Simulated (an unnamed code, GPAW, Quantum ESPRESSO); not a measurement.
# GaN: valence-band photoemission, part 8 of 9

What would valence photoemission of GaN look like, and what sets its shape?

unnamed code, Quantum ESPRESSO 7.5 and GPAW 26.7.0; DFT, PBEsol, plane-wave PAW, default files, scalar-relativistic (the session's first sound run).

So far. Step 5 (The same cell in Quantum ESPRESSO): At this level the gap is 1.68 eV on the k-mesh of the self-consistent run, which can miss the band edges. Step 8 (Quantum ESPRESSO: bands): The path shows a direct gap of 1.68 eV (valence top at Γ, conduction bottom at Γ).

## Step 10: GPAW with atomic orbitals

This step: DFT, PBEsol, PAW datasets of GPAW, numerical atomic orbitals (LCAO), scalar-relativistic (GPAW 26.7.0).

An atomic-orbital basis pays off in large cells; this run shows what it costs in accuracy.

run.py reads:

```python
import json
import numpy as np
from ase import Atoms
from ase.parallel import paropen
from gpaw import GPAW, PW, FermiDirac, Mixer, MixerDif, setup_paths

setup_paths.insert(0, '.')
atoms = Atoms(['Ga', 'N'],
              cell=[[0.0, 2.253501, 2.253501], [2.253501, 0.0, 2.253501], [2.253501, 2.253501, 0.0]],
              scaled_positions=[[0.0, 0.0, 0.0], [0.25, 0.25, 0.25]],
              pbc=(True, True, True))
params = dict(mode='lcao',
              xc='PBEsol',
              kpts={'size': (10, 10, 10), 'gamma': True},
              occupations=FermiDirac(0.02),
              nbands=-8,
              maxiter=200,
              txt='gs.txt',
              basis='dzp',
              h=0.2)
atoms.calc = calc = GPAW(**params)
atoms.get_potential_energy()
ef = calc.get_fermi_level()
nk, ns = len(calc.get_ibz_k_points()), calc.get_number_of_spins()
out = dict(free=atoms.get_potential_energy(force_consistent=True), ef=ef, nel=calc.get_number_of_electrons(), cell=atoms.cell[:], frac=atoms.get_scaled_positions(wrap=False),
           eig=[[calc.get_eigenvalues(k, s) for k in range(nk)] for s in range(ns)], forces=atoms.get_forces(apply_constraint=False))
dense = calc.fixed_density(kpts={'size': (16, 16, 16), 'gamma': True}, txt='dos.txt')
out['eig_dense'] = [[dense.get_eigenvalues(k, s) for k in range(len(dense.get_ibz_k_points()))] for s in range(ns)]
dos = dense.dos(shift_fermi_level=False)
e = ef + np.arange(-36, 12, 0.05)
out['e'], out['dos'] = e - ef, dos.raw_dos(e, width=0.1)
kpts = [[0.0, 0.0, 0.0], [-0.033333, -0.033333, 0.0], [-0.066667, -0.066667, 0.0], [-0.1, -0.1, 0.0], ..., [-0.5, -0.5, 0.0]]  # list cut here
bands = calc.fixed_density(kpts=kpts, symmetry='off', txt='bands.txt')
out['band_e'] = [[bands.get_eigenvalues(k, s) for k in range(len(kpts))] for s in range(ns)]
with paropen('out.json', 'w') as f:
    json.dump(out, f, default=lambda a: a.tolist())
```

On the command line:

```console
gpaw-setup -f PBEsol Ga > setup.log
gpaw-setup -f PBEsol N > setup.log
OMP_NUM_THREADS=1 mpirun -n 4 gpaw python run.py > run.log
```

Output:

```text
__  _  _
 | _ |_)|_||  |
 |__||  | ||/\| - 26.7.0

units:  Angstrom and eV
cores:  4
OpenMP: True

Versions:

Paths:

Git-hashes:

OMP_NUM_THREADS: 1

Environment variables:
  GPAW_CPUPY:          False
  GPAW_DEBUG:          False
  GPAW_MPI_BACKEND:    cgpaw
  GPAW_MPI_OPTIONS:    None
  GPAW_NO_C_EXTENSION: False
  GPAW_NO_GPU_MPI:     False
  GPAW_TRACE:          False
  GPAW_USE_GPUS:       False

Input parameters:
  mode=LCAO(),
  basis={'default': 'dzp'},
  h=0.2,
  kpts=MonkhorstPack(size=(10, 10, 10), gamma=True),
  maxiter=200,
  nbands=-8,
  occupations=Occupations(name='fermi-dirac', width=0.02, fixmagmom=False),
  xc=XC(name='PBEsol')

           N
       Ga

Atoms  # Å, Bohr magnetons
|   | symbol |        x |        y |        z |    initial magnetic moments |
|---|--------|----------|----------|----------|-----------------------------|
| 0 |     Ga | 0.000000 | 0.000000 | 0.000000 | ( 0.0000,  0.0000,  0.0000) |
| 1 |      N | 1.126750 | 1.126750 | 1.126750 | ( 0.0000,  0.0000,  0.0000) |

Unit cell  # Å
| periodic |        x |        y |        z |  lengths |    angles |
|----------|----------|----------|----------|----------|-----------|
|      yes | 0.000000 | 2.253501 | 2.253501 | 3.186932 | 60.000000 |
|      yes | 2.253501 | 0.000000 | 2.253501 | 3.186932 | 60.000000 |
|      yes | 2.253501 | 2.253501 | 0.000000 | 3.186932 | 60.000000 |

Number of symmetries: 24
Symmetry operations  # r_c * U_cc + t_c -> r_c
|    | kind |            matrix            |
|----|------|------------------------------|
|  0 |  E   |  1, 0, 0,  0, 1, 0,  0, 0, 1 |
|  1 |  σ   |  1, 0, 0,  0, 0, 1,  0, 1, 0 |
|  2 |  σ   |  1, 0,-1,  0, 1,-1,  0, 0,-1 |
|  3 |  C3  |  1, 0,-1,  0, 0,-1,  0, 1,-1 |
|  4 |  C3  |  1,-1, 0,  0,-1, 1,  0,-1, 0 |
|  5 |  σ   |  1,-1, 0,  0,-1, 0,  0,-1, 1 |
|  6 |  σ   |  0, 1, 0,  1, 0, 0,  0, 0, 1 |
|  7 |  C3  |  0, 1, 0,  0, 0, 1,  1, 0, 0 |
|  8 |  C2  |  0, 1,-1,  1, 0,-1,  0, 0,-1 |
|  9 |  S4  |  0, 1,-1,  0, 0,-1,  1, 0,-1 |
| 10 |  C3  |  0, 0, 1,  1, 0, 0,  0, 1, 0 |
| 11 |  σ   |  0, 0, 1,  0, 1, 0,  1, 0, 0 |
| 12 |  S4  |  0, 0,-1,  1, 0,-1,  0, 1,-1 |
| 13 |  C3  |  0, 0,-1,  0, 1,-1,  1, 0,-1 |
| 14 |  S4  |  0,-1, 1,  1,-1, 0,  0,-1, 0 |
| 15 |  C2  |  0,-1, 1,  0,-1, 0,  1,-1, 0 |
| 16 |  C3  |  0,-1, 0,  1,-1, 0,  0,-1, 1 |
| 17 |  S4  |  0,-1, 0,  0,-1, 1,  1,-1, 0 |
| 18 |  S4  | -1, 1, 0, -1, 0, 1, -1, 0, 0 |
| 19 |  C3  | -1, 1, 0, -1, 0, 0, -1, 0, 1 |
| 20 |  C3  | -1, 0, 1, -1, 1, 0, -1, 0, 0 |
| 21 |  S4  | -1, 0, 1, -1, 0, 0, -1, 1, 0 |
| 22 |  σ   | -1, 0, 0, -1, 1, 0, -1, 0, 1 |
| 23 |  C2  | -1, 0, 0, -1, 0, 1, -1, 1, 0 |

BZ-sampling:
  Number of BZ points: 1000
  Number of IBZ points: 47

  Monkhorst-Pack size: [10, 10, 10]
  Monkhorst-Pack shift: [0.05, 0.05, 0.05]

K-points  # in reciprocal-cell coordinates
|     |                                coordinates |     weight |
|-----|--------------------------------------------|------------|
|   0 | (  0.00000000,   0.00000000,   0.00000000) | 0.00100000 |
|   1 | (  0.10000000,   0.10000000,   0.00000000) | 0.00600000 |
|   2 | (  0.10000000,   0.10000000,   0.10000000) | 0.00800000 |
|   3 | (  0.20000000,   0.10000000,   0.10000000) | 0.01200000 |
|   4 | (  0.20000000,   0.20000000,   0.00000000) | 0.00600000 |
|   5 | (  0.20000000,   0.20000000,   0.10000000) | 0.02400000 |
|   6 | (  0.20000000,   0.20000000,   0.20000000) | 0.00800000 |
|   7 | (  0.30000000,   0.20000000,   0.10000000) | 0.02400000 |
|   8 | (  0.30000000,   0.20000000,   0.20000000) | 0.02400000 |
|   9 | (  0.30000000,   0.30000000,   0.00000000) | 0.00600000 |
| ... |                                            |            |
|  46 | (  0.50000000,   0.50000000,   0.50000000) | 0.00400000 |

basis functions: 26
Spin-components: 1 (collinear spins)
Bands:           12
Projectors:      10
Spin-degeneracy: 2
Datatype:        <class 'complex'>

  Storage: CPU
  Wave functions: 234_624 bytes (58_656 per core)

Parallelization:
  kpt:    4
  domain: 1
  band:   1

Density:
  Valence electrons: 8.0
  Components: 1
  Grid points: [12 12 12]
  Charge: 0.0  # |e|

Potential:
  Grid points: [12 12 12]

species:
  Ga:
    name:    Gallium
    Z:       31.0
    valence: 3
    core:    28
    charge:  0.0  # [|e|]
    compensation charges:
      type: gauss
      rc: 0.37  # [Å]
      lmax: 2
    cutoffs:
      filter: 2.06  # [Å]
      core: 4.17  # [Å]
    projectors
    | kind |    occ | energy [eV] | rcut [Å] |
    |------|--------|-------------|----------|
    |   4s |  2.000 |      -8.959 |    1.164 |
    |   4p |  1.000 |      -2.572 |    1.164 |
    |    s |        |      18.252 |    1.164 |
    |    p |        |      24.640 |    1.164 |
    |    d |        |       0.000 |    1.164 |

    LCAO basis set for Ga:
      Name: dzp
      File: Ga.dzp.basis.gz
      Number of radial functions: 5
      Number of spherical harmonics: 13
        l=0, rc=7.2656 Bohr: 4s-sz confined orbital
        l=1, rc=10.3438 Bohr: 4p-sz confined orbital
        l=0, rc=4.1406 Bohr: 4s-dz split-valence wave
        l=1, rc=6.0938 Bohr: 4p-dz split-valence wave
        l=2, rc=10.3438 Bohr: d-type Gaussian polarization
      Number of RI-basis functions 0

  N:
    name:    Nitrogen
    Z:       7.0
    valence: 5
    core:    2
    charge:  0.0  # [|e|]
    compensation charges:
      type: gauss
      rc: 0.18  # [Å]
      lmax: 2
    cutoffs:
      filter: 1.11  # [Å]
      core: 0.96  # [Å]
    projectors
    | kind |    occ | energy [eV] | rcut [Å] |
    |------|--------|-------------|----------|
    |   2s |  2.000 |     -18.455 |    0.603 |
    |   2p |  3.000 |      -7.035 |    0.529 |
    |    s |        |       8.756 |    0.603 |
    |    p |        |      20.177 |    0.529 |
    |    d |        |       0.000 |    0.577 |

    LCAO basis set for N:
      Name: dzp
      File: N.dzp.basis.gz
      Number of radial functions: 5
      Number of spherical harmonics: 13
        l=0, rc=4.8594 Bohr: 2s-sz confined orbital
        l=1, rc=6.0625 Bohr: 2p-sz confined orbital
        l=0, rc=2.6094 Bohr: 2s-dz split-valence wave
        l=1, rc=3.2656 Bohr: 2p-dz split-valence wave
        l=2, rc=6.0625 Bohr: d-type Gaussian polarization
      Number of RI-basis functions 0

Reference energy: -54320.405483  # eV

eigensolver:
  <gpaw.new.lcao.eigensolver.LCAOEigensolver object at 0xf88d9ed5d90>
density mixing:
  MSR1-Mixer
  Pratt-step length: 0.05
  Maximum mixing coefficient: 0.75
  Old densities: 10
  SVD Regularization: 0.005
  Good broyden scale: 1.0
  Trust region scale: 1.0
  Backstep threshold: 4.0
[...]
|  3 |  C3  |  1, 0,-1,  0, 0,-1,  0, 1,-1 |
|  4 |  C3  |  1,-1, 0,  0,-1, 1,  0,-1, 0 |
|  5 |  σ   |  1,-1, 0,  0,-1, 0,  0,-1, 1 |
|  6 |  σ   |  0, 1, 0,  1, 0, 0,  0, 0, 1 |
|  7 |  C3  |  0, 1, 0,  0, 0, 1,  1, 0, 0 |
|  8 |  C2  |  0, 1,-1,  1, 0,-1,  0, 0,-1 |
|  9 |  S4  |  0, 1,-1,  0, 0,-1,  1, 0,-1 |
| 10 |  C3  |  0, 0, 1,  1, 0, 0,  0, 1, 0 |
| 11 |  σ   |  0, 0, 1,  0, 1, 0,  1, 0, 0 |
| 12 |  S4  |  0, 0,-1,  1, 0,-1,  0, 1,-1 |
| 13 |  C3  |  0, 0,-1,  0, 1,-1,  1, 0,-1 |
| 14 |  S4  |  0,-1, 1,  1,-1, 0,  0,-1, 0 |
| 15 |  C2  |  0,-1, 1,  0,-1, 0,  1,-1, 0 |
| 16 |  C3  |  0,-1, 0,  1,-1, 0,  0,-1, 1 |
| 17 |  S4  |  0,-1, 0,  0,-1, 1,  1,-1, 0 |
| 18 |  S4  | -1, 1, 0, -1, 0, 1, -1, 0, 0 |
| 19 |  C3  | -1, 1, 0, -1, 0, 0, -1, 0, 1 |
| 20 |  C3  | -1, 0, 1, -1, 1, 0, -1, 0, 0 |
| 21 |  S4  | -1, 0, 1, -1, 0, 0, -1, 1, 0 |
| 22 |  σ   | -1, 0, 0, -1, 1, 0, -1, 0, 1 |
| 23 |  C2  | -1, 0, 0, -1, 0, 1, -1, 1, 0 |

BZ-sampling:
  Number of BZ points: 1000
  Number of IBZ points: 47

  Monkhorst-Pack size: [10, 10, 10]
  Monkhorst-Pack shift: [0.05, 0.05, 0.05]

K-points  # in reciprocal-cell coordinates
|     |                                coordinates |     weight |
|-----|--------------------------------------------|------------|
|   0 | (  0.00000000,   0.00000000,   0.00000000) | 0.00100000 |
|   1 | (  0.10000000,   0.10000000,   0.00000000) | 0.00600000 |
|   2 | (  0.10000000,   0.10000000,   0.10000000) | 0.00800000 |
|   3 | (  0.20000000,   0.10000000,   0.10000000) | 0.01200000 |
|   4 | (  0.20000000,   0.20000000,   0.00000000) | 0.00600000 |
|   5 | (  0.20000000,   0.20000000,   0.10000000) | 0.02400000 |
|   6 | (  0.20000000,   0.20000000,   0.20000000) | 0.00800000 |
|   7 | (  0.30000000,   0.20000000,   0.10000000) | 0.02400000 |
|   8 | (  0.30000000,   0.20000000,   0.20000000) | 0.02400000 |
|   9 | (  0.30000000,   0.30000000,   0.00000000) | 0.00600000 |
| ... |                                            |            |
|  46 | (  0.50000000,   0.50000000,   0.50000000) | 0.00400000 |

basis functions: 26
Spin-components: 1 (collinear spins)
Bands:           12
Projectors:      10
Spin-degeneracy: 2
Datatype:        <class 'complex'>

  Storage: CPU
  Wave functions: 234_624 bytes (58_656 per core)

Parallelization:
  kpt:    4
  domain: 1
  band:   1

Density:
  Valence electrons: 8.0
  Components: 1
  Grid points: [12 12 12]
  Charge: 0.0  # |e|

Potential:
  Grid points: [12 12 12]

species:
  Ga:
    name:    Gallium
    Z:       31.0
    valence: 3
    core:    28
    charge:  0.0  # [|e|]
    compensation charges:
      type: gauss
      rc: 0.37  # [Å]
      lmax: 2
    cutoffs:
      filter: 2.06  # [Å]
      core: 4.17  # [Å]
    projectors
    | kind |    occ | energy [eV] | rcut [Å] |
    |------|--------|-------------|----------|
    |   4s |  2.000 |      -8.959 |    1.164 |
    |   4p |  1.000 |      -2.572 |    1.164 |
    |    s |        |      18.252 |    1.164 |
    |    p |        |      24.640 |    1.164 |
    |    d |        |       0.000 |    1.164 |

    LCAO basis set for Ga:
      Name: dzp
      File: Ga.dzp.basis.gz
      Number of radial functions: 5
      Number of spherical harmonics: 13
        l=0, rc=7.2656 Bohr: 4s-sz confined orbital
        l=1, rc=10.3438 Bohr: 4p-sz confined orbital
        l=0, rc=4.1406 Bohr: 4s-dz split-valence wave
        l=1, rc=6.0938 Bohr: 4p-dz split-valence wave
        l=2, rc=10.3438 Bohr: d-type Gaussian polarization
      Number of RI-basis functions 0

  N:
    name:    Nitrogen
    Z:       7.0
    valence: 5
    core:    2
    charge:  0.0  # [|e|]
    compensation charges:
      type: gauss
      rc: 0.18  # [Å]
      lmax: 2
    cutoffs:
      filter: 1.11  # [Å]
      core: 0.96  # [Å]
    projectors
    | kind |    occ | energy [eV] | rcut [Å] |
    |------|--------|-------------|----------|
    |   2s |  2.000 |     -18.455 |    0.603 |
    |   2p |  3.000 |      -7.035 |    0.529 |
    |    s |        |       8.756 |    0.603 |
    |    p |        |      20.177 |    0.529 |
    |    d |        |       0.000 |    0.577 |

    LCAO basis set for N:
      Name: dzp
      File: N.dzp.basis.gz
      Number of radial functions: 5
      Number of spherical harmonics: 13
        l=0, rc=4.8594 Bohr: 2s-sz confined orbital
        l=1, rc=6.0625 Bohr: 2p-sz confined orbital
        l=0, rc=2.6094 Bohr: 2s-dz split-valence wave
        l=1, rc=3.2656 Bohr: 2p-dz split-valence wave
        l=2, rc=6.0625 Bohr: d-type Gaussian polarization
      Number of RI-basis functions 0

Reference energy: -54320.405483  # eV

eigensolver:
  <gpaw.new.lcao.eigensolver.LCAOEigensolver object at 0xf88d9eb5ca0>
density mixing:
  MSR1-Mixer
  Pratt-step length: 0.05
  Maximum mixing coefficient: 0.75
  Old densities: 10
  SVD Regularization: 0.005
  Good broyden scale: 1.0
  Trust region scale: 1.0
  Backstep threshold: 4.0
  History deletion threshold: 6.0
  Fourier metric: weight=20.0, sigma=0.015

occupation numbers:
  Fermi-Dirac:
    width: 0.0200  # eV

FastPoissonSolver using
    Stencil: 12*3+1=37 point O(h^6) finite-difference Laplacian
    FFT axes: [np.int64(0), np.int64(1), np.int64(2)]
    FST axes: []

xc functional:
  name: PBEsol with 2 nearest neighbor stencil
interpolation: tri-quintic # 5. degree polynomial

convergence criteria:
- Maximum [total energy] change in last 3 cyles: 0.0005 eV / valence electron
- Maximum integral of absolute [dens]ity change: 0.0001 electrons / valence electron
- Maximum integral of absolute [eigenst]ate change: 4e-08 eV^2 / valence electron
maximum number of iterations: 200

SCF iterations
|iter     |      energy | eigst |  dens |
|---------|-------------|-------|-------|
|iter:   1|  -12.405949 |      c|       |
|iter:   2|  -12.127445 |      c| -0.67 |
|iter:   3|  -11.378794 |      c| -0.72 |
|iter:   4|  -11.374688 |      c| -1.38 |
|iter:   5|  -11.373573 |      c| -1.67 |
|iter:   6|  -11.373584c|      c| -3.38 |
|iter:   7|  -11.373593c|      c| -3.76 |
|iter:   8|  -11.373594c|      c| -4.79c|

Converged in 8 steps
Energy contributions relative to reference atoms: (reference = -54320.405483)

Energy contributions:
  Kinetic:          47.680205
  Coulomb:         -42.326390
  Zero:              1.207388
  External:          0.000000
  Xc:              -17.934798
  Entropy:          -0.000000
  Spinorbit:         0.000000
  ----------------------------
  Free energy:     -11.373594
  Extrapolated:    -11.373594

dipole moment: (-12.668477, -12.668477, -12.668477)  # |e|*Ang

Fermi level: 6.842
Eigenvalues  # (at kpt = [0.000, 0.000, 0.000])
| band index |      eig [eV] | occ [0-2] |
|------------|---------------|-----------|
|          0 |        -9.615 |     2.000 |
|          1 |         6.392 |     2.000 |
|          2 |         6.416 |     2.000 |
|          3 |         6.416 |     2.000 |
|          4 |         8.179 |     0.000 |
|          5 |        16.657 |     0.000 |
|          6 |        16.659 |     0.000 |
|          7 |        16.659 |     0.000 |
|          8 |        24.796 |     0.000 |
|          9 |        24.930 |     0.000 |
|         10 |        24.930 |     0.000 |
|         11 |        25.314 |     0.000 |

Gap: 1.763 eV
Transition (v -> c):
  (s=0, k=0, n=3, [0.00, 0.00, 0.00]) -> (s=0, k=0, n=4, [0.00, 0.00, 0.00])
No difference between direct/indirect transitions

Forces  # eV/Ang
|       x |       y |        z |
|---------|---------|----------|
| 0.00000 | 0.00000 | -0.00000 |  # Ga   0
| 0.00000 | 0.00000 | -0.00000 |  # N    1


Max RSS: 210.246  # MiB
```

This step gave:

| Property | Result |
| --- | --- |
| free energy | -11.37 eV |
| Fermi energy | 6.842 eV |
| gap on the path | 1.763 eV |
| least direct gap on the path | 1.763 eV |
| gap from the DOS mesh | 1.763 eV |

(Part 8 of 9 ends here.)

[Logs are printed without paths, hosts, clocks, repeated set-up lines and the standing remarks that a program may print on its own settings, such as how far it seeks lower states.]

[Hosts, paths, dates, database ids (printed as entryN), source tags and the programs' standing remarks are cut or masked in the printed files.]

[Maps of the electrostatic potential energy from the unnamed code leave out the sawtooth potential of an applied field or a dipole correction, so their vacuum need not be flat; work functions include it.]

[Peak lists hold at most the 14 tallest peaks of each spectrum; further lines can be left out.]
